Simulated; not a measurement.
# Bands by layer and vacuum level of monolayer T-MoS2

How far below the vacuum do the levels of monolayer T-MoS2 lie, and where along the normal do they sit?

Method: DFT, PBE, plane-wave PAW, default files, scalar-relativistic, in the first sound run; inputs show where later runs differ.

## 1. Starting point

The cell holds 3 atoms: 2 S and 1 Mo. Its edges and angles: a = 3.171 Å, b = 3.171 Å, c = 18.057 Å, α = 90.0°, β = 90.0°, γ = 120.0°. It derives from MoS2. How the cell was made: sheets cut from a layered crystal; 1 sheet. Regions: L1, 1 atom (1 S); L2, 1 atom (1 Mo); L3, 1 atom (1 S). Vacuum lies along c.

## 2. Relaxing the atoms

The cut or typed positions aren't at rest, and spectra shift with geometry, so the relaxation comes first. A dispersion term is on.

Input file input.yaml:

```yaml
crystal:
  lattice:
    - [3.171, 0.0, 0.0]
    - [-1.5855, 2.746166555, 0.0]
    - [0.0, 0.0, 18.0574983333]
  atoms:
    - { symbol: S, position: [0.333333333, 0.666666667, 0.584660075] }
    - { symbol: Mo, position: [0.666666667, 0.333333333, 0.5] }
    - { symbol: S, position: [0.0, 0.0, 0.415339925] }
kpoints:
  mp_grid: { grid: [12, 12, 1] }
scf:
  occupations: { method: fermi_dirac, width: 0.02 }
  n_extra_bands: 8
hamiltonian:
  xc: pbe
  pseudopotentials: { kind: paw }
  dispersion: d3bj
output:
  forces: true
  write_potential: true
  volumetric_format: []
relax:
  f_tol: 0.03
  max_steps: 45
```

On the command line:

```
$ dft run input.yaml --threads 2 --pin off --max-ram 4096MiB --backend cpu --events-out ev --progress --plain --runs-dir out
```

Numbers of over 12 decimals in the logs are rounded to 6 here.

Output:

```text
scf.n_extra_bands = 8 over 13 filled bands (N_el = 26.0): the run solves 21 bands
Engine: dft, aarch64-unknown-linux-gnu
Pseudopotentials: kind: paw
Pseudopotential: S, paw, valence charge 6, recommended cutoff 420 eV (normal), S.paw
Pseudopotential: Mo, paw, valence charge 14, recommended cutoff 420 eV (normal), Mo.paw
Functional definition: PBE
  parameter kappa = 0.804
  parameter beta = 0.066725
  exchange = pbe_x(kappa = kappa, mu = beta*pi^2/3)
  correlation = pbe_c(beta = beta)
Crystal: 3 atoms, lattice volume = 157.246 Å³
Basis set: ecut = 420 eV, 3049 PW (Γ), exchange–correlation on 48×48×250 points (8 copies of the dense FFT grid, shifted against one another)
Bands: 21, of which v1, the nominal top of the filled ones, is band 13 counted from 1 (12 counted from 0)
Symmetry: 12 space group operations
Space group: P-3m1 (ITA 164), of the structure as read, at distance tolerance 5.4e-5 Å
k-points: 19 of 144
Non-local potential: S, projectors of the file, l = 0: 2, l = 1: 2, l = 2: 2
Non-local potential: Mo, projectors of the file, l = 0: 3, l = 1: 2, l = 2: 2, l = 3: 1
PAW form: soft (Blöchl's): semilocal exchange-correlation on the pseudo side does not see the compensation charge
PAW one-centre angular grid: S, 110 points (default); XC on 64 Gauss nodes
PAW one-centre angular grid: Mo, 590 points (default); XC on 64 Gauss nodes
Initial density: superposition of atomic densities (neutral atoms: chi_scale 0, normalization atom), corrected by the library's trained network
Initial wavefunctions: pseudopotential atomic-orbital guess
Functional: x = pbe(κ = 0.804, μ = 0.219515), c = pbe(β = 0.066725)
SCF iter   1: F=—  HF=-6762.861399 eV  |F-HF|=—  |Δ(HF+E_count)|=         —  Δρ=4.13e-3  dr2=1.49e-2  ethr=1.77e-3  ⟨swp⟩=9.8  Hψ=2826  notcnv=0  defer=3
preconditioner: auto → LDOS  [metal: Δε(μ)=0.034 eV  Ē_g=10.432 eV  σ=0.020 eV  W_gap=0.37  n_scr=10 (ndim 8)  ℏωp=12.6 eV  f_vac=0.633  D(μ)=2.68/eV (n_scr^D=10)  β→1.0]
SCF iter   2: F=—  HF=-6762.860312 eV  |F-HF|=—  |Δ(HF+E_count)|=   1.09e-3  Δρ=2.03e-3  dr2=8.78e-3  ethr=5.71e-5  ⟨swp⟩=3.0  Hψ=999  notcnv=0  defer=47
SCF iter   3: F=—  HF=-6762.858140 eV  |F-HF|=—  |Δ(HF+E_count)|=   2.17e-3  Δρ=3.32e-4  dr2=1.90e-4  ethr=3.38e-5  ⟨swp⟩=3.0  Hψ=662  notcnv=0  defer=47
SCF iter   4: F=—  HF=-6762.858174 eV  |F-HF|=—  |Δ(HF+E_count)|=   3.35e-5  Δρ=1.25e-4  dr2=3.68e-5  ethr=7.30e-7  ⟨swp⟩=3.6  Hψ=849  notcnv=0  defer=47
iter 5 did not close the SCF: its close was put off for the readings that it lacked (scf_convergence_deferred on its scf_iter line)
SCF iter   5: F=-6762.858170 eV  HF=-6762.858168 eV  |F-HF|=1.53e-6  |Δ(HF+E_count)|=   5.24e-6  Δρ=2.70e-5  dr2=6.45e-7  ethr=1.41e-7  ⟨swp⟩=2.1  Hψ=538  notcnv=0  defer=47
SCF iter   6: F=-6762.858170 eV  HF=-6762.858170 eV  |F-HF|=3.65e-8  |Δ(HF+E_count)|=   1.79e-6  Δρ=5.71e-6  dr2=1.00e-7  ethr=2.48e-9  ⟨swp⟩=9.2  Hψ=2867  notcnv=0
SCF 1 converged in 6 iterations: F = -6762.858170 eV  dr2 = 1.00e-7
  greatest PAW one-centre occupation: 0.998 electrons in one spin orbital (limit 2), on the Mo atom at site 1 (counted from 0), in its partial waves of l = 0
relax step   1: F+E_penalty+E_count = -6762.85817011 eV  Δ(F+E_penalty+E_count) = +0.000e0 eV  max|allowed force component| = 9.754e-1 eV/Å  Δτ_max = 0.0000 Å  (6 SCF iters, dr2 threshold 2.25e-5 eV, accepted)
Initial density: handed on by an earlier stage of this run
Initial wavefunctions: those handed on with the density
iter 1 solved again at ethr=1.57e-4 eV; its pass at ethr=3.10e-3 eV (dr2=4.09e-2 eV) is discarded
SCF iter   1: F=—  HF=-6762.919161 eV  |F-HF|=—  |Δ(HF+E_count)|=         —  Δρ=3.45e-3  dr2=3.75e-2  ethr=1.57e-4  ⟨swp⟩=2.2  Hψ=1942  notcnv=0  defer=47
preconditioner: auto → LDOS  [metal: Δε(μ)=0.027 eV  Ē_g=10.239 eV  σ=0.020 eV  W_gap=0.31  n_scr=10 (ndim 8)  ℏωp=12.6 eV  f_vac=0.626  D(μ)=2.72/eV (n_scr^D=10)  β→1.0]
SCF iter   2: F=—  HF=-6762.913900 eV  |F-HF|=—  |Δ(HF+E_count)|=   5.26e-3  Δρ=1.14e-3  dr2=1.09e-3  ethr=1.44e-4  ⟨swp⟩=2.7  Hψ=565  notcnv=0  defer=47
SCF iter   3: F=—  HF=-6762.914011 eV  |F-HF|=—  |Δ(HF+E_count)|=   1.12e-4  Δρ=3.60e-4  dr2=1.94e-4  ethr=4.21e-6  ⟨swp⟩=2.8  Hψ=698  notcnv=0  defer=47
SCF iter   4: F=-6762.913974 eV  HF=-6762.913973 eV  |F-HF|=1.17e-6  |Δ(HF+E_count)|=   3.83e-5  Δρ=7.44e-5  dr2=5.15e-6  ethr=2.29e-7  ⟨swp⟩=11.7  Hψ=3337  notcnv=0
SCF 2 converged in 4 iterations: F = -6762.913974 eV  dr2 = 5.15e-6
relax step   2: F+E_penalty+E_count = -6762.91397413 eV  Δ(F+E_penalty+E_count) = -5.580e-2 eV  max|allowed force component| = 1.680e-1 eV/Å  Δτ_max = 0.0716 Å  (4 SCF iters, dr2 threshold 5.95e-5 eV, accepted)
SCF iter   1: F=—  HF=-6762.916228 eV  |F-HF|=—  |Δ(HF+E_count)|=         —  Δρ=5.68e-4  dr2=9.09e-4  ethr=3.61e-5  ⟨swp⟩=3.5  Hψ=1050  notcnv=0  defer=47
preconditioner: auto → LDOS  [insulator: Δε(μ)=0.067 eV  Ē_g=10.280 eV  σ=0.020 eV  W_gap=0.68  n_scr=10 (ndim 8)  ℏωp=12.6 eV  f_vac=0.628  D(μ)=1.66/eV (n_scr^D=6)  ε∞_Penn≈2.5  β→1.0]
SCF iter   2: F=—  HF=-6762.915880 eV  |F-HF|=—  |Δ(HF+E_count)|=   3.48e-4  Δρ=2.18e-4  dr2=1.48e-4  ethr=3.50e-6  ⟨swp⟩=2.5  Hψ=759  notcnv=0  defer=47
SCF iter   3: F=—  HF=-6762.915869 eV  |F-HF|=—  |Δ(HF+E_count)|=   1.13e-5  Δρ=3.25e-5  dr2=4.16e-6  ethr=5.70e-7  ⟨swp⟩=2.1  Hψ=517  notcnv=0  defer=47
SCF iter   4: F=-6762.915869 eV  HF=-6762.915869 eV  |F-HF|=4.95e-8  |Δ(HF+E_count)|=   2.49e-7  Δρ=8.45e-6  dr2=1.23e-7  ethr=6.78e-9  ⟨swp⟩=12.0  Hψ=2860  notcnv=0
SCF 3 converged in 4 iterations: F = -6762.915869 eV  dr2 = 1.23e-7
relax step   3: F+E_penalty+E_count = -6762.91586904 eV  Δ(F+E_penalty+E_count) = -1.895e-3 eV  max|allowed force component| = 1.470e-3 eV/Å  Δτ_max = 0.0113 Å  (4 SCF iters, dr2 threshold 1.76e-6 eV, accepted)
iter 1 solved again at ethr=4.52e-10 eV; its pass at ethr=3.10e-3 eV (dr2=1.17e-7 eV) is discarded
SCF iter   1: F=—  HF=-6762.915951 eV  |F-HF|=—  |Δ(HF+E_count)|=         —  Δρ=8.29e-6  dr2=1.17e-7  ethr=4.52e-10  ⟨swp⟩=1.0  Hψ=1254  notcnv=0  defer=47
preconditioner: auto → LDOS  [insulator: Δε(μ)=0.062 eV  Ē_g=10.281 eV  σ=0.020 eV  W_gap=0.64  n_scr=10 (ndim 8)  ℏωp=12.6 eV  f_vac=0.628  D(μ)=1.79/eV (n_scr^D=8)  ε∞_Penn≈2.5  β→1.0]
SCF iter   2: F=-6762.915869 eV  HF=-6762.915869 eV  |F-HF|=2.03e-8  |Δ(HF+E_count)|=   8.15e-5  Δρ=3.34e-6  dr2=1.18e-8  ethr=3.85e-10  ⟨swp⟩=8.3  Hψ=2616  notcnv=0
SCF 4 converged in 2 iterations: F = -6762.915869 eV  dr2 = 1.18e-8
relax step   4: F+E_penalty+E_count = -6762.91586910 eV  Δ(F+E_penalty+E_count) = -6.662e-8 eV  max|allowed force component| = 1.577e-3 eV/Å  Δτ_max = 0.0000 Å  (2 SCF iters, accepted)
NSCF: frozen V_eff on 19 k-points
the band table was solved once a step of the walk had ended and its energy, with any forces and stress, was formed, with the checks that follow a solve (3427 applications of the Hamiltonian). They found nothing against the state; the energy, forces and stress were not computed again (output.eigenvalues in the input reference)
WARN: The input density's exchange-correlation potential varies sharply where the density is thin. Do not read a vacuum level from v_tot or v_xc, or from such a field of the output density. On a cell that repeats whose density bears no net charge and no dipole along the vacuum's axis use v_es (v_loc + v_h of the components); under efield.dipole_correction with no amplitude use v_es + v_field, which holds any external [...]
SCF converged after 2 iterations
Free energy (F): -6762.915869 eV
Harris-Foulkes:  -6762.915869 eV  (|F-HF|=2.03e-8)
Internal energy: -6762.913334 eV  (E = F + TS)
E sigma→0 (E₀):  -6762.914601 eV
Entropy (-TS):   -0.002535 eV (-0.845 meV/atom)
Fermi energy:    0.436048 eV
--- Per-component energies (eV) ---
  E_band       = -432.532360
  E_kinetic    = 654.788889
  E_local      = -13823.143859  (includes V_loc(G=0)·N_el)
  E_nonlocal   = 199.417193
  E_hartree    = 6546.832269
  E_xc         = -377.688987
  E_vxc        = -403.886181  (∫ρ·V_xc dr)
  E_paw        = -4401.551599  (= ΣΔE_a)
  E_vpaw       = -153.375470  (= ΣTr[D̂ρ^β])
  E_aug_tail   = 0.000047  (compensation charges beyond the density's cutoff)
  E_ewald      = 4439.379322
  E_disp       = -0.946611  (pairwise vdW)
  E_smearing   = -0.002535  (= −TS)
  E_closure    = 0.000000  (closes the sum)
  Σ components = -6762.915869   (vs F -6762.915869, Δ=0.00e0)
--- Forces (eV/Å), atoms counted from 1 ---
  atom   1  S     -0.00000000    -0.00000000     0.00157715
  atom   2  Mo     0.00000000     0.00000000     0.00000000
  atom   3  S     -0.00000000     0.00000000    -0.00157715
  max |Σ_I F_I| component: 6.94e-18 eV/Å
--- Band table (eV; the first three rows and the last of 19) ---
  k-point 0: bands = [... 9 lower, -2.5772, -0.5451, -0.4694, -0.4694, 0.2516, 0.2516, 3.6378, 3.6378, ... 4 higher]
  k-point 1: bands = [... 9 lower, -2.2262, -1.1347, -0.8583, -0.5510, 0.4716, 0.6200, 3.2801, 3.5811, ... 4 higher]
  k-point 2: bands = [... 9 lower, -2.5238, -1.7795, -1.3233, -0.6792, 0.7202, 1.0360, 2.8077, 3.5177, ... 4 higher]
  k-point 18: bands = [... 9 lower, -3.4617, -3.4617, -3.3296, 0.9034, 0.9034, 1.3007, 3.6586, 3.6586, ... 4 higher]
--- Relaxed structure (4 steps of the walk, 4 accepted, 0 SCFs on fresh bases) ---
  F+E_penalty+E_count = -6762.91586910 eV   max|allowed force component| = 1.577e-3 eV/Å
  atoms:
    - { symbol: S, position: [0.333333, 0.666667, 0.587997] }
    - { symbol: Mo, position: [0.666667, 0.333333, 0.5] }
    - { symbol: S, position: [-1.406283858971011e-18, 0, 0.412003] }
```

Elapsed: 4.6 s, on 2 threads of Arm Neoverse V2, shared host; peak memory 0.42 GiB; 8.8 s of CPU time.

The steps of the relaxation:

```csv
step,energy less that of the first step (eV),largest force component (eV/Å)
1,0.0000,0.9754
2,-0.0558,0.1680
3,-0.0577,0.0015
4,-0.0577,0.0016
```

Forces are held to the 12 operations that the run works with; a distortion that breaks them can't arise in this run.

The atoms that moved most (Å):

```csv
atom,dx,dy,dz,length
S1,0.000,0.000,0.060,0.060
S3,0.000,0.000,-0.060,0.060
```

Final coordinates:

```xyz
3
Lattice="3.1710 0.0000 0.0000 -1.5855 2.7462 0.0000 0.0000 0.0000 18.0575" Properties=species:S:1:pos:R:3
S     0.0000    1.8308   10.6177
Mo    1.5855    0.9154    9.0287
S     0.0000    0.0000    7.4398
```

Numbers from this step:

| Quantity | Value |
| --- | --- |
| free energy | -6762.9159 eV |
| energy at zero smearing | -6762.9146 eV |
| smearing term TS | 0.002535 eV |
| Fermi energy | 0.4360 eV |
| symmetry operations | 12 |
| work function, upper face | 5.091 eV |
| work function, lower face | 5.091 eV |

The relaxation ends 19 meV an atom lower, with a largest force component of 0.0016 eV/Å.

## 3. Bands by layer

The main run: bands along the zone's path, the projected DOS and the planar potential.

Input file input.yaml:

```yaml
crystal:
  lattice:
    - [3.1709999998, 0.0, 0.0]
    - [-1.5854999999, 2.7461665552, 0.0]
    - [0.0, 0.0, 18.0574983333]
  atoms:
    - { symbol: S, position: [0.3333333333, 0.6666666667, 0.5879965869] }
    - { symbol: Mo, position: [0.6666666667, 0.3333333333, 0.5] }
    - { symbol: S, position: [0.0, 0.0, 0.4120034131] }
kpoints:
  mp_grid: { grid: [12, 12, 1] }
scf:
  occupations: { method: fermi_dirac, width: 0.02 }
  n_extra_bands: 8
hamiltonian:
  xc: pbe
  pseudopotentials: { kind: paw }
output:
  forces: true
  write_potential: true
  volumetric_format: []
  efg: { contact_densities: true }
  dos:
    projected: true
    de: 0.05
    e_range: [-30, 12]
    method: { smearing: { sigma: 0.12, scheme: gaussian } }
  eigenstates:
    kpoints:
      - [0.33333333, 0.33333333, 0.0]
      - [0.31666667, 0.31666667, 0.0]
      - [0.3, 0.3, 0.0]
      - [0.28333333, 0.28333333, 0.0]
      - [0.26666667, 0.26666667, 0.0]
      - [0.25, 0.25, 0.0]
      # [... 40 more points ...]
      - [0.36666667, 0.26666667, 0.0]
      - [0.35, 0.3, 0.0]
    e_range: [-8.0, 6.0]
    unfold:
      supercell_matrix: [[1, 0, 0], [0, 1, 0], [0, 0, 1]]
      layers:
        axis: 3
        edges: [0.193825, 0.436505, 0.45767, 0.54233, 0.563495, 0.806175]
```

Output:

```text
[...]
Mo: output.efg is read without spin–orbit coupling, which moves field gradients at and beside such atoms by some per cent and up to a factor of two; PAW files take it under magnetization.noncollinear and magnetization.spin_orbit
[...]
Crystal: 3 atoms, lattice volume = 157.246 Å³
Basis set: ecut = 420 eV, 3049 PW (Γ), exchange–correlation on 48×48×250 points (8 copies of the dense FFT grid, shifted against one another)
Bands: 21, of which v1, the nominal top of the filled ones, is band 13 counted from 1 (12 counted from 0)
Symmetry: 12 space group operations
[...]
k-points: 19 of 144
[...]
SCF iter   1: F=—  HF=-6761.970345 eV  |F-HF|=—  |Δ(HF+E_count)|=         —  Δρ=3.25e-3  dr2=1.38e-2  ethr=1.77e-3  ⟨swp⟩=9.6  Hψ=2743  notcnv=0  defer=1
[...]
SCF iter   6: F=-6761.969258 eV  HF=-6761.969258 eV  |F-HF|=7.20e-8  |Δ(HF+E_count)|=   5.41e-7  Δρ=3.95e-6  dr2=1.54e-8  ethr=3.85e-10  ⟨swp⟩=18.5  Hψ=3488  notcnv=0
SCF 1 converged in 6 iterations: F = -6761.969258 eV  dr2 = 1.54e-8
[...]
NSCF: frozen V_eff on 48 k-points
[...]
SCF converged after 6 iterations
Free energy (F): -6761.969258 eV
[...]
Internal energy: -6761.966723 eV  (E = F + TS)
E sigma→0 (E₀):  -6761.967991 eV
Entropy (-TS):   -0.002535 eV (-0.845 meV/atom)
Fermi energy:    0.436048 eV
[...]
--- Forces (eV/Å), atoms counted from 1 ---
  atom   1  S     -0.00000000     0.00000000     0.10605330
  atom   2  Mo     0.00000000    -0.00000000     0.00000000
  atom   3  S      0.00000000    -0.00000000    -0.10605330
  max |Σ_I F_I| component: 1.39e-17 eV/Å
--- PAW observables at the nuclei: V_zz in 10²¹ V/m², potentials from the cell's mean, atoms counted from 1 ---
  atom   1  S  V_zz =    -5.735555   η = 0.0000   by run symmetry: allowed
            electrostatic potential = -1625.094296 V   contact ρ = 19771.766136 e/Å³
  atom   2  Mo V_zz =   -10.192763   η = 0.0000   by run symmetry: allowed
            electrostatic potential = -6339.505596 V   contact ρ = 595254.148699 e/Å³
  atom   3  S  V_zz =    -5.735555   η = 0.0000   by run symmetry: allowed
            electrostatic potential = -1625.094296 V   contact ρ = 19771.766136 e/Å³
--- Band table (eV; the first three rows and the last of 19) ---
  k-point 0: bands = [... 9 lower, -2.5771, -0.5452, -0.4694, -0.4694, 0.2516, 0.2516, 3.6378, 3.6378, ... 4 higher]
  k-point 1: bands = [... 9 lower, -2.2262, -1.1347, -0.8583, -0.5511, 0.4716, 0.6200, 3.2801, 3.5811, ... 4 higher]
  k-point 2: bands = [... 9 lower, -2.5238, -1.7795, -1.3233, -0.6793, 0.7202, 1.0360, 2.8077, 3.5177, ... 4 higher]
  k-point 18: bands = [... 9 lower, -3.4617, -3.4617, -3.3296, 0.9034, 0.9034, 1.3006, 3.6586, 3.6586, ... 4 higher]
```

The job ended after 5.5 s (2 threads; peak memory 0.47 GiB; 11 s of CPU time).

The column dr2 measures how far the density is from self-consistency, as an energy; F and HF (Harris–Foulkes) agree once it is small.

This step gave:

| Item | Value |
| --- | --- |
| free energy | -6761.9693 eV |
| energy at zero smearing | -6761.9680 eV |
| zero of energy | Fermi level |
| share of occupied states in no projected shell | 0.0106 of the occupied states in the window |
| DOS at the Fermi level | 1.947 states/eV/cell |

A(k,E), total over k along the path and E. Zero: Fermi level.

Values in eV⁻¹, 12 rows by 16 columns, each cell a mean:
```
1.4 0.3 0.1 0.9 1.7 1.9 1.9 1.9 1.4 1.5 1.7 0.9 0.8 1.0 0.9 1.4
0.1 1.3 1.6 0.9 0.3 0.2 0.1 0.1 0.7 0.6 0.1 0.4 1.0 1.0 0.4 0.1
1.1 0.6 0.5 1.0 0.6 0.1 0.1 0.1 0.4 1.2 1.9 1.6 1.1 1.1 1.8 1.4
1.8 1.9 1.4 1.1 1.5 2.0 1.8 1.9 1.7 0.9 0.2 0.1 0.1 0.1 0.4 1.6
0.1 0.1 0.7 1.0 1.1 1.3 2.9 1.9 1.0 0.3 0.1 0.1 0.1 0.7 0.8 0.1
0.0 0.1 0.1 0.7 1.1 1.7 0.4 1.3 1.7 2.0 1.9 1.8 1.5 0.4 0.1 0.0
0.1 0.4 1.0 0.7 1.8 1.3 1.0 1.0 1.4 1.0 1.1 1.1 1.5 1.7 0.6 0.1
2.4 1.6 1.4 1.8 1.1 1.1 1.8 1.3 1.3 1.5 1.1 1.0 0.7 0.7 1.5 2.3
0.9 2.2 1.8 1.2 0.6 1.0 0.4 0.8 0.9 1.0 1.2 1.3 1.4 1.7 2.1 1.0
2.5 1.3 1.9 1.9 1.5 0.2 0.1 0.1 0.7 1.7 1.6 1.0 1.2 1.1 1.1 2.4
0.4 0.9 0.2 0.1 0.2 0.9 1.0 1.0 0.6 0.1 0.4 0.9 0.3 0.6 1.0 0.5
0.0 0.0 0.0 0.0 0.0 0.0 0.1 0.0 0.0 0.0 0.0 0.2 0.8 0.5 0.1 0.0
```
Columns: k along the path (Å⁻¹) from 0 to 3.13; rows upwards: E (eV) from -7.7 to 3.36.

A(k,E), top over k along the path and E. Zero: Fermi level.

Ten even steps from '0' (0.00 eV⁻¹) to '9' (1.27 eV⁻¹), each cell a mean:
```
300000210247774333354322310003
011000145431003311200000012210
001222200000000021000000000000
000011000000000000000110110000
000000110000000000122100000110
310000013200000234310000000013
123332333466466420000000000011
000011000002630000000000000200
000000111223442210000000022000
000000000132013212211234310000
000000343320001333455432000000
000024102530002433420011310000
001420144113331110034333364200
244113521100000132110000013242
953563122113332102122222234779
026642210120001101223320113310
132003412100000122430024431131
843355341000000012233333333348
244310001210001220022000000132
000000000012221000000310013200
000000000000000000000023320000
000000000000000000000000000000
```
Columns: k along the path (Å⁻¹) from 0 to 3.13; rows upwards: E (eV) from -7.7 to 3.36.

A(k,E), middle over k along the path and E. Zero: Fermi level.

Values in eV⁻¹, 12 rows by 16 columns, each cell a mean:
```
0.77 0.17 0.07 0.43 0.71 0.67 0.62 0.66 0.52 0.62 0.77 0.39 0.36 0.44 0.46 0.78
0.08 0.84 0.98 0.41 0.14 0.06 0.02 0.04 0.30 0.28 0.06 0.29 0.68 0.67 0.28 0.07
0.81 0.42 0.34 0.64 0.30 0.05 0.02 0.03 0.17 0.60 1.18 1.25 0.97 0.96 1.32 1.00
1.11 1.06 0.71 0.46 0.63 0.65 0.27 0.50 0.66 0.46 0.12 0.06 0.05 0.06 0.23 0.93
0.04 0.07 0.39 0.59 0.56 0.64 1.62 0.99 0.44 0.12 0.04 0.03 0.03 0.25 0.35 0.04
0.02 0.02 0.03 0.13 0.26 0.70 0.22 0.58 0.66 0.82 0.75 0.57 0.36 0.12 0.02 0.02
0.03 0.08 0.18 0.16 0.62 0.38 0.21 0.27 0.38 0.18 0.20 0.29 0.46 0.46 0.15 0.03
0.66 0.49 0.36 0.59 0.44 0.57 0.97 0.72 0.59 0.57 0.40 0.34 0.25 0.20 0.35 0.64
0.26 0.55 0.65 0.40 0.26 0.49 0.21 0.41 0.40 0.32 0.44 0.45 0.55 0.64 0.67 0.30
0.57 0.38 0.58 0.77 0.68 0.08 0.03 0.04 0.33 0.74 0.50 0.27 0.22 0.21 0.24 0.53
0.09 0.18 0.05 0.03 0.11 0.46 0.47 0.48 0.29 0.05 0.15 0.26 0.07 0.14 0.23 0.12
0.01 0.01 0.01 0.01 0.01 0.02 0.02 0.02 0.01 0.01 0.01 0.05 0.20 0.12 0.02 0.01
```
Columns: k along the path (Å⁻¹) from 0 to 3.13; rows upwards: E (eV) from -7.7 to 3.36.

Peaks of A(k,E) at the labelled points: for each region the eleven nearest the zero at most, each over 6 % of that point's highest, and the highest may be left out; weight and spread sum the levels within three half widths or 0.3 eV, so near peaks share levels. Peaks of the spectral function, the first 40 of 60 rows:

| point | weight on | E (eV) | A (1/eV) | weight near the peak | rms spread of levels (eV) |
| --- | --- | --- | --- | --- | --- |
| K | total | -5.64 | 8.492 | 3 | 0.098 |
| K | total | -5.44 | 5.081 | 3 | 0.098 |
| K | total | -3.9 | 9.025 | 3 | 0.062 |
| K | total | 0.46 | 8.053 | 2 | 0 |
| K | total | 0.86 | 4.298 | 1 | 0 |
| K | total | 3.22 | 7.963 | 2 | 0 |
| K | top | -5.64 | 2.324 | 0.88 | 0.101 |
| K | top | -5.44 | 1.653 | 0.88 | 0.101 |
| K | top | -3.88 | 2.421 | 0.903 | 0.066 |
| K | top | -3.78 | 2.2 | 0.903 | 0.066 |
| K | top | 0.46 | 1.287 | 0.324 | 0 |
| K | top | 0.86 | 0.258 | 0.051 | 0 |
| K | top | 3.22 | 1.342 | 0.337 | 0 |
| K | middle | -5.64 | 2.196 | 0.65 | 0.079 |
| K | middle | -3.9 | 3.275 | 0.864 | 0.033 |
| K | middle | 0.46 | 4.894 | 1.211 | 0 |
| K | middle | 0.86 | 3.14 | 0.742 | 0 |
| K | middle | 3.22 | 4.376 | 1.099 | 0 |
| Γ | total | -6.4 | 3.987 | 1 | 0 |
| Γ | total | -3.82 | 7.964 | 2 | 0 |
| Γ | total | -3.02 | 4.056 | 1 | 0 |
| Γ | total | -0.92 | 10.32 | 3 | 0.036 |
| Γ | total | -0.18 | 8.083 | 2 | 0 |
| Γ | total | 3.2 | 7.995 | 2 | 0 |
| Γ | top | -6.4 | 0.825 | 0.207 | 0 |
| Γ | top | -3.82 | 1.065 | 0.265 | 0 |
| Γ | top | -3.02 | 1.257 | 0.314 | 0 |
| Γ | top | -0.96 | 1.082 | 0.309 | 0.036 |
| Γ | top | -0.18 | 3.13 | 0.785 | 0 |
| Γ | top | 3.2 | 2.481 | 0.621 | 0 |
| Γ | middle | -6.4 | 1.974 | 0.495 | 0 |
| Γ | middle | -3.82 | 4.611 | 1.163 | 0 |
| Γ | middle | -3.02 | 0.724 | 0.169 | 0 |
| Γ | middle | -0.92 | 6.804 | 1.903 | 0.031 |
| Γ | middle | -0.18 | 0.558 | 0.117 | 0 |
| Γ | middle | 3.2 | 2.662 | 0.668 | 0 |
| M | total | -5.26 | 4.158 | 1 | 0 |
| M | total | -4.88 | 4.208 | 1 | 0 |
| M | total | -4.02 | 4.054 | 1 | 0 |
| M | total | -2.84 | 4.08 | 1 | 0 |

[end of part 1 of 3]

[Logs are printed without paths, hosts, clocks, repeated set-up lines and the standing remarks that a program may print on its own settings, such as how far it seeks lower states.]

[Hosts, paths, dates, database ids (printed as entryN), source tags and the programs' standing remarks are cut or masked in the printed files.]

[Maps of the electrostatic potential energy from the program leave out the sawtooth potential of an applied field or a dipole correction, so their vacuum need not be flat; work functions include it.]
